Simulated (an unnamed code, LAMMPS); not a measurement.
## Charge trapping in a frame of amorphous polyacrylonitrile (as short chains C14N4H18) from 540 K (108 atoms)

Aim: add and remove one electron in a frame of amorphous polyacrylonitrile (as short chains C14N4H18) from 540 K (108 atoms), with atoms held and relaxed, and read trapping energy and localisation.

Method: Kohn-Sham DFT, PBE+D3(BJ), PAW (set soft_2), plane waves, in the unnamed code.

**1. Set-up**

The cell holds 108 atoms: 42 C, 12 N and 54 H. Cell: a = 10.877 Å, b = 10.877 Å, c = 10.877 Å, α = 90.0°, β = 90.0°, γ = 90.0°. 3 polyacrylonitrile chains of 4 units with methyl end groups placed at random, at 0.938 g/cm³; overlaps pushed apart, then 20 ps at 800 K with MMFF94 bonds, angles, torsions, charges and radii (Halgren, J. Comput. Chem. 17, 490 (1996)) in harmonic and 12-6 forms. Snapshot after 30 ps at 540 K and fixed volume.

Limits known from the start: The network of contacts between molecules at the start is that of the classical potential that made the cell, and needn't be the one that DFT or experiment would give. The Brillouin zone is sampled at Γ only, in a cell whose shortest periodic width is 11 Å.

**2. Single point at the start**

The forces at the start show how far the geometry lies from a minimum of this functional.

input.yaml

```yaml
crystal:
  lattice:
    - [10.87734, 0.0, 0.0]
    - [0.0, 10.87734, 0.0]
    - [0.0, 0.0, 10.87734]
  atoms:
    - { symbol: C, position: [0.72823, 0.31198, 0.21239] }
    - { symbol: C, position: [0.7727, 0.17889, 0.18169] }
    - { symbol: C, position: [0.79094, 0.16882, 0.03988] }
    - { symbol: C, position: [0.85469, 0.04903, 0.01545] }
    - { symbol: "N", position: [0.90897, 0.95982, 0.99243] }
    - { symbol: C, position: [0.67411, 0.1831, 0.96165] }
    - { symbol: C, position: [0.7034, 0.17523, 0.82758] }
    - { symbol: C, position: [0.8115, 0.23867, 0.78018] }
    - { symbol: "N", position: [0.88814, 0.27253, 0.71517] }
    - { symbol: C, position: [0.60474, 0.19846, 0.7368] }
    - { symbol: C, position: [0.484, 0.1477, 0.78021] }
    - { symbol: C, position: [0.3901, 0.19611, 0.69542] }
    - { symbol: "N", position: [0.32181, 0.22459, 0.61922] }
    - { symbol: C, position: [0.49108, 0.00467, 0.77216] }
    - { symbol: C, position: [0.37054, 0.93471, 0.79618] }
    - { symbol: C, position: [0.29297, 0.9851, 0.89905] }
    - { symbol: "N", position: [0.22022, 0.02253, 0.96979] }
    - { symbol: C, position: [0.3993, 0.81225, 0.84214] }
    - { symbol: H, position: [0.716, 0.31655, 0.30916] }
    - { symbol: H, position: [0.79551, 0.38349, 0.18449] }
    - { symbol: H, position: [0.63312, 0.33391, 0.1897] }
    - { symbol: H, position: [0.86233, 0.16478, 0.22564] }
    - { symbol: H, position: [0.70818, 0.10937, 0.21312] }
    - { symbol: H, position: [0.85016, 0.24601, 0.01957] }
    - { symbol: H, position: [0.6055, 0.11399, 0.98949] }
    - { symbol: H, position: [0.64057, 0.26772, 0.97448] }
    - { symbol: H, position: [0.71923, 0.0871, 0.81156] }
    - { symbol: H, position: [0.58822, 0.29296, 0.73483] }
    - { symbol: H, position: [0.61925, 0.15417, 0.64816] }
    - { symbol: H, position: [0.46554, 0.18886, 0.87265] }
    - { symbol: H, position: [0.56078, 0.98166, 0.83944] }
    - { symbol: H, position: [0.54135, 0.98429, 0.68757] }
    - { symbol: H, position: [0.32028, 0.93217, 0.70764] }
    - { symbol: H, position: [0.31282, 0.75419, 0.83431] }
    - { symbol: H, position: [0.44688, 0.81898, 0.93244] }
    - { symbol: H, position: [0.46633, 0.76557, 0.78096] }
    - { symbol: C, position: [0.22568, 0.6324, 0.07491] }
    - { symbol: C, position: [0.24638, 0.59115, 0.2055] }
    - { symbol: C, position: [0.1526, 0.49747, 0.26048] }
    - { symbol: C, position: [0.0441, 0.5695, 0.28397] }
    - { symbol: "N", position: [0.95855, 0.62735, 0.30717] }
    - { symbol: C, position: [0.12185, 0.38735, 0.18242] }
    - { symbol: C, position: [0.22312, 0.29002, 0.15627] }
    - { symbol: C, position: [0.31445, 0.33182, 0.06571] }
    - { symbol: "N", position: [0.39071, 0.36099, 0.99374] }
    - { symbol: C, position: [0.28695, 0.24138, 0.2822] }
    - { symbol: C, position: [0.28505, 0.1008, 0.31097] }
    - { symbol: C, position: [0.36253, 0.03458, 0.22428] }
    - { symbol: "N", position: [0.42965, 0.96908, 0.17094] }
    - { symbol: C, position: [0.1594, 0.03988, 0.29835] }
    - { symbol: C, position: [0.10301, 0.06192, 0.42559] }
    - { symbol: C, position: [0.04941, 0.18873, 0.4194] }
    - { symbol: "N", position: [0.02119, 0.29112, 0.41881] }
    - { symbol: C, position: [0.99816, 0.9648, 0.42653] }
    - { symbol: H, position: [0.13444, 0.65039, 0.04814] }
    - { symbol: H, position: [0.25621, 0.56918, 0.00919] }
    - { symbol: H, position: [0.28481, 0.7032, 0.04736] }
    - { symbol: H, position: [0.24399, 0.67295, 0.26603] }
    - { symbol: H, position: [0.33277, 0.54296, 0.21787] }
    - { symbol: H, position: [0.17637, 0.47562, 0.36284] }
    - { symbol: H, position: [0.0783, 0.41148, 0.09369] }
    - { symbol: H, position: [0.03725, 0.34449, 0.2218] }
    - { symbol: H, position: [0.18532, 0.20931, 0.11866] }
    - { symbol: H, position: [0.24472, 0.27509, 0.37218] }
    - { symbol: H, position: [0.38473, 0.27182, 0.27566] }
    - { symbol: H, position: [0.32417, 0.08312, 0.40198] }
    - { symbol: H, position: [0.15449, 0.94476, 0.27252] }
    - { symbol: H, position: [0.10427, 0.08159, 0.22974] }
    - { symbol: H, position: [0.1428, 0.03659, 0.51636] }
    - { symbol: H, position: [0.94201, 0.97263, 0.34684] }
    - { symbol: H, position: [0.04161, 0.86414, 0.42734] }
    - { symbol: H, position: [0.93882, 0.96894, 0.50667] }
    - { symbol: C, position: [0.64835, 0.69861, 0.2001] }
    - { symbol: C, position: [0.59254, 0.76818, 0.30626] }
    - { symbol: C, position: [0.59311, 0.71068, 0.44187] }
    - { symbol: C, position: [0.50476, 0.61483, 0.44793] }
    - { symbol: "N", position: [0.43044, 0.53666, 0.45632] }
    - { symbol: C, position: [0.7231, 0.65898, 0.46814] }
    [... 24 atom lines left out ...]
    - { symbol: H, position: [0.08195, 0.56392, 0.86677] }
    - { symbol: H, position: [0.00775, 0.44314, 0.7821] }
    - { symbol: H, position: [0.12639, 0.47514, 0.59636] }
    - { symbol: H, position: [0.34383, 0.46289, 0.67644] }
    - { symbol: H, position: [0.28423, 0.52806, 0.81894] }
    - { symbol: H, position: [0.23538, 0.38073, 0.78914] }
kpoints:
  mp_grid: { grid: [1, 1, 1] }
hamiltonian:
  xc: pbe
  dispersion: d3bj
scf:
  occupations: { method: fermi_dirac, width: 0.025 }
output:
  forces: true
```

The run is started by

```
$ dft run input.yaml --threads 4 --pin off --max-ram 8192MiB --backend cpu --events-out ev --progress --plain --runs-dir out
```

Numbers of over 12 decimals in the logs are rounded to 6 here.

The log of the run:

```text
[...]
Pseudopotentials: kind: paw
Pseudopotential: C, paw, valence charge 4, recommended cutoff 420 eV (normal), C.paw
Pseudopotential: N, paw, valence charge 5, recommended cutoff 420 eV (normal), N.paw
Pseudopotential: H, paw, valence charge 1, recommended cutoff 420 eV (normal), H.paw
[... 5 lines on functional and potentials left out ...]
Crystal: 108 atoms, lattice volume = 1286.969 Å³
Basis set: ecut = 420 eV, 25269 PW (Γ), exchange–correlation on 150×150×150 points (8 copies of the dense FFT grid, shifted against one another)
Bands: 249, of which v1, the nominal top of the filled ones, is band 141 counted from 1 (140 counted from 0)
Symmetry: 1 space group operations
Space group: P1 (ITA 1), of the structure as read, at distance tolerance 1.1e-4 Å
k-points: 1
[... 7 lines on functional and potentials left out ...]
Initial density: superposition of atomic densities (neutral atoms: chi_scale 0, normalization atom), corrected by the library's trained network
Initial wavefunctions: pseudopotential atomic-orbital guess
[...]
SCF iter   1: F=—  HF=-16004.394771 eV  |F-HF|=—  |Δ(HF+E_count)|=         —  Δρ=4.60e-3  dr2=4.29e-1  ethr=1.77e-3  ⟨swp⟩=6.0  Hψ=1147  notcnv=0  defer=44
preconditioner: auto → Resta (q_TF=auto, 2.118 Å⁻¹)  ε∞=2.4  [insulator: Δε(μ)=5.779 eV  Ē_g=14.803 eV  σ=0.025 eV  W_gap=1.00  n_scr=202 (ndim 8)  ℏωp=17.4 eV  f_vac=0.274  D(μ)=0.00/eV (n_scr^D=0)  ε∞_Penn≈2.4]
SCF iter   2: F=—  HF=-16004.360626 eV  |F-HF|=—  |Δ(HF+E_count)|=   3.41e-2  Δρ=2.57e-3  dr2=1.11e-1  ethr=1.52e-4  ⟨swp⟩=2.0  Hψ=426  notcnv=0  defer=103
SCF iter   3: F=—  HF=-16004.358820 eV  |F-HF|=—  |Δ(HF+E_count)|=   1.81e-3  Δρ=1.56e-3  dr2=4.55e-2  ethr=3.93e-5  ⟨swp⟩=2.0  Hψ=290  notcnv=0  defer=17
automatic band count: iteration 3 solves 163 bands in place of 249: the levels show a gap, and the empty bands left out lie too high to hold charge; the band table lists the bands solved (type scf.n_extra_bands for more)
SCF iter   4: F=—  HF=-16004.355984 eV  |F-HF|=—  |Δ(HF+E_count)|=   2.84e-3  Δρ=4.62e-4  dr2=4.39e-3  ethr=1.61e-5  ⟨swp⟩=2.0  Hψ=290  notcnv=0  defer=17
SCF iter   5: F=—  HF=-16004.355796 eV  |F-HF|=—  |Δ(HF+E_count)|=   1.88e-4  Δρ=2.30e-4  dr2=8.74e-4  ethr=1.56e-6  ⟨swp⟩=2.0  Hψ=289  notcnv=0  defer=17
[...]
SCF iter   9: F=—  HF=-16004.354295 eV  |F-HF|=—  |Δ(HF+E_count)|=   8.43e-7  Δρ=8.48e-6  dr2=1.09e-6  ethr=1.72e-9  ⟨swp⟩=2.0  Hψ=286  notcnv=0  defer=17
SCF iter  10: F=-16004.354295 eV  HF=-16004.354295 eV  |F-HF|=4.22e-8  |Δ(HF+E_count)|=   1.76e-7  Δρ=2.36e-6  dr2=8.73e-8  ethr=3.55e-11  ⟨swp⟩=3.0  Hψ=730  notcnv=0
SCF 1 converged in 10 iterations: F = -16004.354295 eV  dr2 = 8.73e-8
[...]
SCF converged after 10 iterations
Free energy (F): -16004.354295 eV
Harris-Foulkes:  -16004.354295 eV  (|F-HF|=4.22e-8)
Internal energy: -16004.354295 eV  (E = F + TS)
E sigma→0 (E₀):  -16004.354295 eV
Fermi energy:    0.310209 eV
--- Per-component energies (eV) ---
[...]
Σ components = -16004.354295   (vs F -16004.354295, Δ=0.00e0)
--- Forces (eV/Å), atoms counted from 1 ---
  atom   1  C      0.26749020    -0.76190639     0.09167664
  atom   2  C     -0.47207983     1.51781335    -0.83366169
  atom   3  C      0.00083293    -1.46656592     0.85712071
  atom   4  C     -0.05730176     1.07487605    -0.37143317
[...]
atom 108  H      0.07752938     1.56234923    -1.57507814
  max |Σ_I F_I| component: 2.61e-4 eV/Å
```

Run time: 6.2 s. Hardware: 4 threads of Arm Neoverse V2, shared host; peak memory 1.2 GiB.

The column dr2 measures how far the density is from self-consistency, as an energy; F and HF (Harris–Foulkes) agree once it is small.

The r.m.s. force at the start is 1.1 eV/Å.

**3. Relaxation**

With the cell held, the atoms are moved downhill towards a nearby minimum.

input.yaml

```yaml
crystal:
  lattice:
    - [10.87734, 0.0, 0.0]
    - [0.0, 10.87734, 0.0]
    - [0.0, 0.0, 10.87734]
  atoms:
    [... the 108 atom lines of step 2 ...]
kpoints:
  mp_grid: { grid: [1, 1, 1] }
hamiltonian:
  xc: pbe
  dispersion: d3bj
scf:
  occupations: { method: fermi_dirac, width: 0.025 }
output:
  forces: true
relax:
  f_tol: 0.05
  max_steps: 120
```

The log of the run:

```text
[...]
Crystal: 108 atoms, lattice volume = 1286.969 Å³
Basis set: ecut = 420 eV, 25269 PW (Γ), exchange–correlation on 150×150×150 points (8 copies of the dense FFT grid, shifted against one another)
Bands: 249, of which v1, the nominal top of the filled ones, is band 141 counted from 1 (140 counted from 0)
Symmetry: 1 space group operations
[...]
k-points: 1
[...]
SCF iter   1: F=—  HF=-16004.394771 eV  |F-HF|=—  |Δ(HF+E_count)|=         —  Δρ=4.60e-3  dr2=4.29e-1  ethr=1.77e-3  ⟨swp⟩=6.0  Hψ=1147  notcnv=0  defer=44
[...]
SCF iter   7: F=-16004.354292 eV  HF=-16004.354298 eV  |F-HF|=6.18e-6  |Δ(HF+E_count)|=   7.30e-5  Δρ=3.19e-5  dr2=1.60e-5  ethr=2.22e-8  ⟨swp⟩=2.0  Hψ=679  notcnv=0
SCF 1 converged in 7 iterations: F = -16004.354292 eV  dr2 = 1.60e-5
[...]
relax step   1: F+E_penalty+E_count = -16004.35429196 eV  Δ(F+E_penalty+E_count) = +0.000e0 eV  max|allowed force component| = 4.878e0 eV/Å  Δτ_max = 0.0000 Å  (7 SCF iters, dr2 threshold 6.25e-5 eV, accepted)
[...]
relax step   2: F+E_penalty+E_count = -16009.77638158 eV  Δ(F+E_penalty+E_count) = -5.422e0 eV  max|allowed force component| = 1.360e0 eV/Å  Δτ_max = 0.1951 Å  (7 SCF iters, dr2 threshold 1.00e-4 eV, accepted)
[...]
relax step   3: F+E_penalty+E_count = -16010.67574513 eV  Δ(F+E_penalty+E_count) = -8.994e-1 eV  max|allowed force component| = 7.594e-1 eV/Å  Δτ_max = 0.1932 Å  (7 SCF iters, dr2 threshold 1.00e-4 eV, accepted)
relax step   4: F+E_penalty+E_count = -16010.91350174 eV  Δ(F+E_penalty+E_count) = -2.378e-1 eV  max|allowed force component| = 5.929e-1 eV/Å  Δτ_max = 0.1945 Å  (7 SCF iters, dr2 threshold 4.48e-5 eV, accepted)
relax step   5: F+E_penalty+E_count = -16011.04640232 eV  Δ(F+E_penalty+E_count) = -1.329e-1 eV  max|allowed force component| = 4.536e-1 eV/Å  Δτ_max = 0.1926 Å  (6 SCF iters, dr2 threshold 1.00e-4 eV, accepted)
relax step   6: F+E_penalty+E_count = -16011.13452604 eV  Δ(F+E_penalty+E_count) = -8.812e-2 eV  max|allowed force component| = 3.397e-1 eV/Å  Δτ_max = 0.1925 Å  (6 SCF iters, dr2 threshold 1.00e-4 eV, accepted)
relax step   7: F+E_penalty+E_count = -16011.19405312 eV  Δ(F+E_penalty+E_count) = -5.953e-2 eV  max|allowed force component| = 4.765e-1 eV/Å  Δτ_max = 0.1919 Å  (6 SCF iters, dr2 threshold 6.48e-5 eV, accepted)
relax step   8: F+E_penalty+E_count = -16011.23371629 eV  Δ(F+E_penalty+E_count) = -3.966e-2 eV  max|allowed force component| = 5.807e-1 eV/Å  Δτ_max = 0.1912 Å  (6 SCF iters, dr2 threshold 1.00e-4 eV, accepted)
relax step   9: F+E_penalty+E_count = -16011.25412102 eV  Δ(F+E_penalty+E_count) = -2.040e-2 eV  max|allowed force component| = 7.369e-1 eV/Å  Δτ_max = 0.1918 Å  (6 SCF iters, dr2 threshold 1.00e-4 eV, accepted)
relax step  10: F+E_penalty+E_count = -16011.30261100 eV  Δ(F+E_penalty+E_count) = -4.849e-2 eV  max|allowed force component| = 6.394e-2 eV/Å  Δτ_max = 0.1881 Å  (5 SCF iters, dr2 threshold 1.00e-4 eV, accepted)
relax step  11: F+E_penalty+E_count = -16011.30792418 eV  Δ(F+E_penalty+E_count) = -5.313e-3 eV  max|allowed force component| = 5.891e-2 eV/Å  Δτ_max = 0.0978 Å  (9 SCF iters, accepted)
relax step  12: F+E_penalty+E_count = -16011.31293570 eV  Δ(F+E_penalty+E_count) = -5.012e-3 eV  max|allowed force component| = 6.071e-2 eV/Å  Δτ_max = 0.0666 Å  (9 SCF iters, accepted)
relax step  13: F+E_penalty+E_count = -16011.31876074 eV  Δ(F+E_penalty+E_count) = -5.825e-3 eV  max|allowed force component| = 9.272e-2 eV/Å  Δτ_max = 0.1454 Å  (8 SCF iters, dr2 threshold 3.13e-6 eV, accepted)
relax step  14: F+E_penalty+E_count = -16011.32287851 eV  Δ(F+E_penalty+E_count) = -4.118e-3 eV  max|allowed force component| = 2.026e-1 eV/Å  Δτ_max = 0.1478 Å  (7 SCF iters, dr2 threshold 8.60e-6 eV, accepted)
relax step  15: F+E_penalty+E_count = -16011.32810007 eV  Δ(F+E_penalty+E_count) = -5.222e-3 eV  max|allowed force component| = 2.733e-1 eV/Å  Δτ_max = 0.1114 Å  (7 SCF iters, dr2 threshold 4.10e-5 eV, accepted)
relax step  16: F+E_penalty+E_count = -16011.33538479 eV  Δ(F+E_penalty+E_count) = -7.285e-3 eV  max|allowed force component| = 2.673e-1 eV/Å  Δτ_max = 0.1226 Å  (7 SCF iters, dr2 threshold 7.47e-5 eV, accepted)
relax step  17: F+E_penalty+E_count = -16011.34185559 eV  Δ(F+E_penalty+E_count) = -6.471e-3 eV  max|allowed force component| = 1.867e-1 eV/Å  Δτ_max = 0.1446 Å  (7 SCF iters, dr2 threshold 6.83e-5 eV, accepted)
relax step  18: F+E_penalty+E_count = -16011.34782079 eV  Δ(F+E_penalty+E_count) = -5.965e-3 eV  max|allowed force component| = 1.463e-1 eV/Å  Δτ_max = 0.1310 Å  (7 SCF iters, dr2 threshold 1.70e-5 eV, accepted)
relax step  19: F+E_penalty+E_count = -16011.35489546 eV  Δ(F+E_penalty+E_count) = -7.075e-3 eV  max|allowed force component| = 1.526e-1 eV/Å  Δτ_max = 0.1212 Å  (8 SCF iters, dr2 threshold 1.04e-5 eV, accepted)
relax step  20: F+E_penalty+E_count = -16011.36408834 eV  Δ(F+E_penalty+E_count) = -9.193e-3 eV  max|allowed force component| = 2.969e-1 eV/Å  Δτ_max = 0.1777 Å  (8 SCF iters, dr2 threshold 1.43e-5 eV, accepted)
relax step  21: F+E_penalty+E_count = -16011.37142666 eV  Δ(F+E_penalty+E_count) = -7.338e-3 eV  max|allowed force component| = 4.630e-1 eV/Å  Δτ_max = 0.1755 Å  (7 SCF iters, dr2 threshold 8.82e-5 eV, accepted)
relax step  22: F+E_penalty+E_count = -16011.38051198 eV  Δ(F+E_penalty+E_count) = -9.085e-3 eV  max|allowed force component| = 4.500e-1 eV/Å  Δτ_max = 0.1259 Å  (6 SCF iters, dr2 threshold 1.00e-4 eV, accepted)
relax step  23: F+E_penalty+E_count = -16011.39550364 eV  Δ(F+E_penalty+E_count) = -1.499e-2 eV  max|allowed force component| = 2.694e-1 eV/Å  Δτ_max = 0.1950 Å  (6 SCF iters, dr2 threshold 1.00e-4 eV, accepted)
relax step  24: F+E_penalty+E_count = -16011.40760889 eV  Δ(F+E_penalty+E_count) = -1.211e-2 eV  max|allowed force component| = 2.957e-1 eV/Å  Δτ_max = 0.1954 Å  (8 SCF iters, dr2 threshold 2.60e-5 eV, accepted)
relax step  25: F+E_penalty+E_count = -16011.42607340 eV  Δ(F+E_penalty+E_count) = -1.846e-2 eV  max|allowed force component| = 3.343e-1 eV/Å  Δτ_max = 0.1977 Å  (7 SCF iters, dr2 threshold 3.14e-5 eV, accepted)
relax step  26: F+E_penalty+E_count = -16011.44473379 eV  Δ(F+E_penalty+E_count) = -1.866e-2 eV  max|allowed force component| = 2.964e-1 eV/Å  Δτ_max = 0.1501 Å  (6 SCF iters, dr2 threshold 1.00e-4 eV, accepted)
[...]
relax step  37: F+E_penalty+E_count = -16011.56205986 eV  Δ(F+E_penalty+E_count) = -7.132e-3 eV  max|allowed force component| = 1.372e-1 eV/Å  Δτ_max = 0.1955 Å  (8 SCF iters, dr2 threshold 4.09e-6 eV, accepted)
relax step  38: F+E_penalty+E_count = -16011.56575326 eV  Δ(F+E_penalty+E_count) = -3.693e-3 eV  max|allowed force component| = 2.047e-1 eV/Å  Δτ_max = 0.1244 Å  (8 SCF iters, dr2 threshold 1.06e-5 eV, accepted)
relax step  39: F+E_penalty+E_count = -16011.57105305 eV  Δ(F+E_penalty+E_count) = -5.300e-3 eV  max|allowed force component| = 1.642e-1 eV/Å  Δτ_max = 0.0634 Å  (5 SCF iters, dr2 threshold 4.19e-5 eV, accepted)
relax step  40: F+E_penalty+E_count = -16011.57942931 eV  Δ(F+E_penalty+E_count) = -8.376e-3 eV  max|allowed force component| = 1.271e-1 eV/Å  Δτ_max = 0.1091 Å  (7 SCF iters, dr2 threshold 1.73e-5 eV, accepted)
relax step  41: F+E_penalty+E_count = -16011.58768811 eV  Δ(F+E_penalty+E_count) = -8.259e-3 eV  max|allowed force component| = 2.264e-1 eV/Å  Δτ_max = 0.1679 Å  (8 SCF iters, dr2 threshold 9.67e-6 eV, accepted)
relax step  42: F+E_penalty+E_count = -16011.59261093 eV  Δ(F+E_penalty+E_count) = -4.923e-3 eV  max|allowed force component| = 1.750e-1 eV/Å  Δτ_max = 0.1057 Å  (7 SCF iters, dr2 threshold 3.07e-5 eV, accepted)
relax step  43: F+E_penalty+E_count = -16011.59682327 eV  Δ(F+E_penalty+E_count) = -4.212e-3 eV  max|allowed force component| = 1.191e-1 eV/Å  Δτ_max = 0.0430 Å  (6 SCF iters, dr2 threshold 1.83e-5 eV, accepted)
relax step  44: F+E_penalty+E_count = -16011.60144825 eV  Δ(F+E_penalty+E_count) = -4.625e-3 eV  max|allowed force component| = 4.037e-2 eV/Å  Δτ_max = 0.0682 Å  (7 SCF iters, dr2 threshold 6.57e-6 eV, accepted)
relax step  45: F+E_penalty+E_count = -16011.60145093 eV  Δ(F+E_penalty+E_count) = -2.686e-6 eV  max|allowed force component| = 4.040e-2 eV/Å  Δτ_max = 0.0000 Å  (4 SCF iters, accepted)
relax step  46: F+E_penalty+E_count = -16011.60485041 eV  Δ(F+E_penalty+E_count) = -3.399e-3 eV  max|allowed force component| = 4.069e-2 eV/Å  Δτ_max = 0.1122 Å  (10 SCF iters, accepted)
relax step  47: F+E_penalty+E_count = -16011.60702616 eV  Δ(F+E_penalty+E_count) = -2.176e-3 eV  max|allowed force component| = 3.436e-2 eV/Å  Δτ_max = 0.1105 Å  (10 SCF iters, accepted)
[...]
relax step  48: F+E_penalty+E_count = -16011.60912432 eV  Δ(F+E_penalty+E_count) = -2.098e-3 eV  max|allowed force component| = 3.011e-2 eV/Å  Δτ_max = 0.0780 Å  (9 SCF iters, accepted)
SCF converged after 9 iterations
Free energy (F): -16011.609124 eV
[...]
Internal energy: -16011.609124 eV  (E = F + TS)
E sigma→0 (E₀):  -16011.609124 eV
Fermi energy:    0.375447 eV
[...]
--- Forces (eV/Å), atoms counted from 1 ---
  atom   1  C      0.01233175     0.00188635    -0.02723585
  atom   2  C     -0.00569029     0.01454083     0.00725013
  atom   3  C     -0.00140065    -0.00317042     0.00213016
  atom   4  C      0.00446725    -0.01675742    -0.00461302
  atom   5  N     -0.00908729     0.02596351     0.00005626
  atom   6  C      0.00647636     0.00972857     0.01103290
  atom   7  C     -0.01526267    -0.00716374    -0.01268870
  atom   8  C      0.01043279     0.01679611    -0.00439239
  atom   9  N      0.00131187    -0.00765673     0.00262255
  atom  10  C      0.01403564     0.00364542     0.00307347
  atom  11  C     -0.01219425    -0.00465014    -0.00148387
  atom  12  C     -0.00320202    -0.00060212    -0.00365341
  atom  13  N      0.00597608    -0.00162882     0.00930860
  atom  14  C      0.00213518    -0.00238560     0.00088248
[...]
atom 107  H      0.00077181     0.00163376    -0.00045122
  atom 108  H      0.00033653     0.00248799     0.00137770
  max |Σ_I F_I| component: 1.75e-4 eV/Å
--- Relaxed structure (48 steps of the walk, 48 accepted, 0 SCFs on fresh bases) ---
  F+E_penalty+E_count = -16011.60912432 eV   max|allowed force component| = 3.011e-2 eV/Å
  atoms:
    - { symbol: C, position: [0.693755, 0.334996, 0.298330] }
    - { symbol: C, position: [0.739669, 0.202897, 0.289958] }
    - { symbol: C, position: [0.796210, 0.171200, 0.163217] }
    - { symbol: C, position: [0.843736, 0.045498, 0.167441] }
[...]
- { symbol: H, position: [0.220049, 0.367266, 0.659186] }
```

The job ended after 4 min (4 threads; peak memory 1.2 GiB; 15 min of CPU time).

The relaxation converged after 48 steps, 7.25 eV below its start, with a largest force component of 0.030 eV/Å.

[end of part 1 of 4]

[Logs are printed without paths, hosts, clocks, repeated set-up lines and the standing remarks that a program may print on its own settings, such as how far it seeks lower states.]

[Hosts, paths, dates, database ids (printed as entryN), source tags and the programs' standing remarks are cut or masked in the printed files.]

[The MMFF94 radii named for the starting cell were scaled by 0.96; in molecules described by MMFF94, hydrogen bound to N, O or S took a small fixed 12-6 site in their place.]
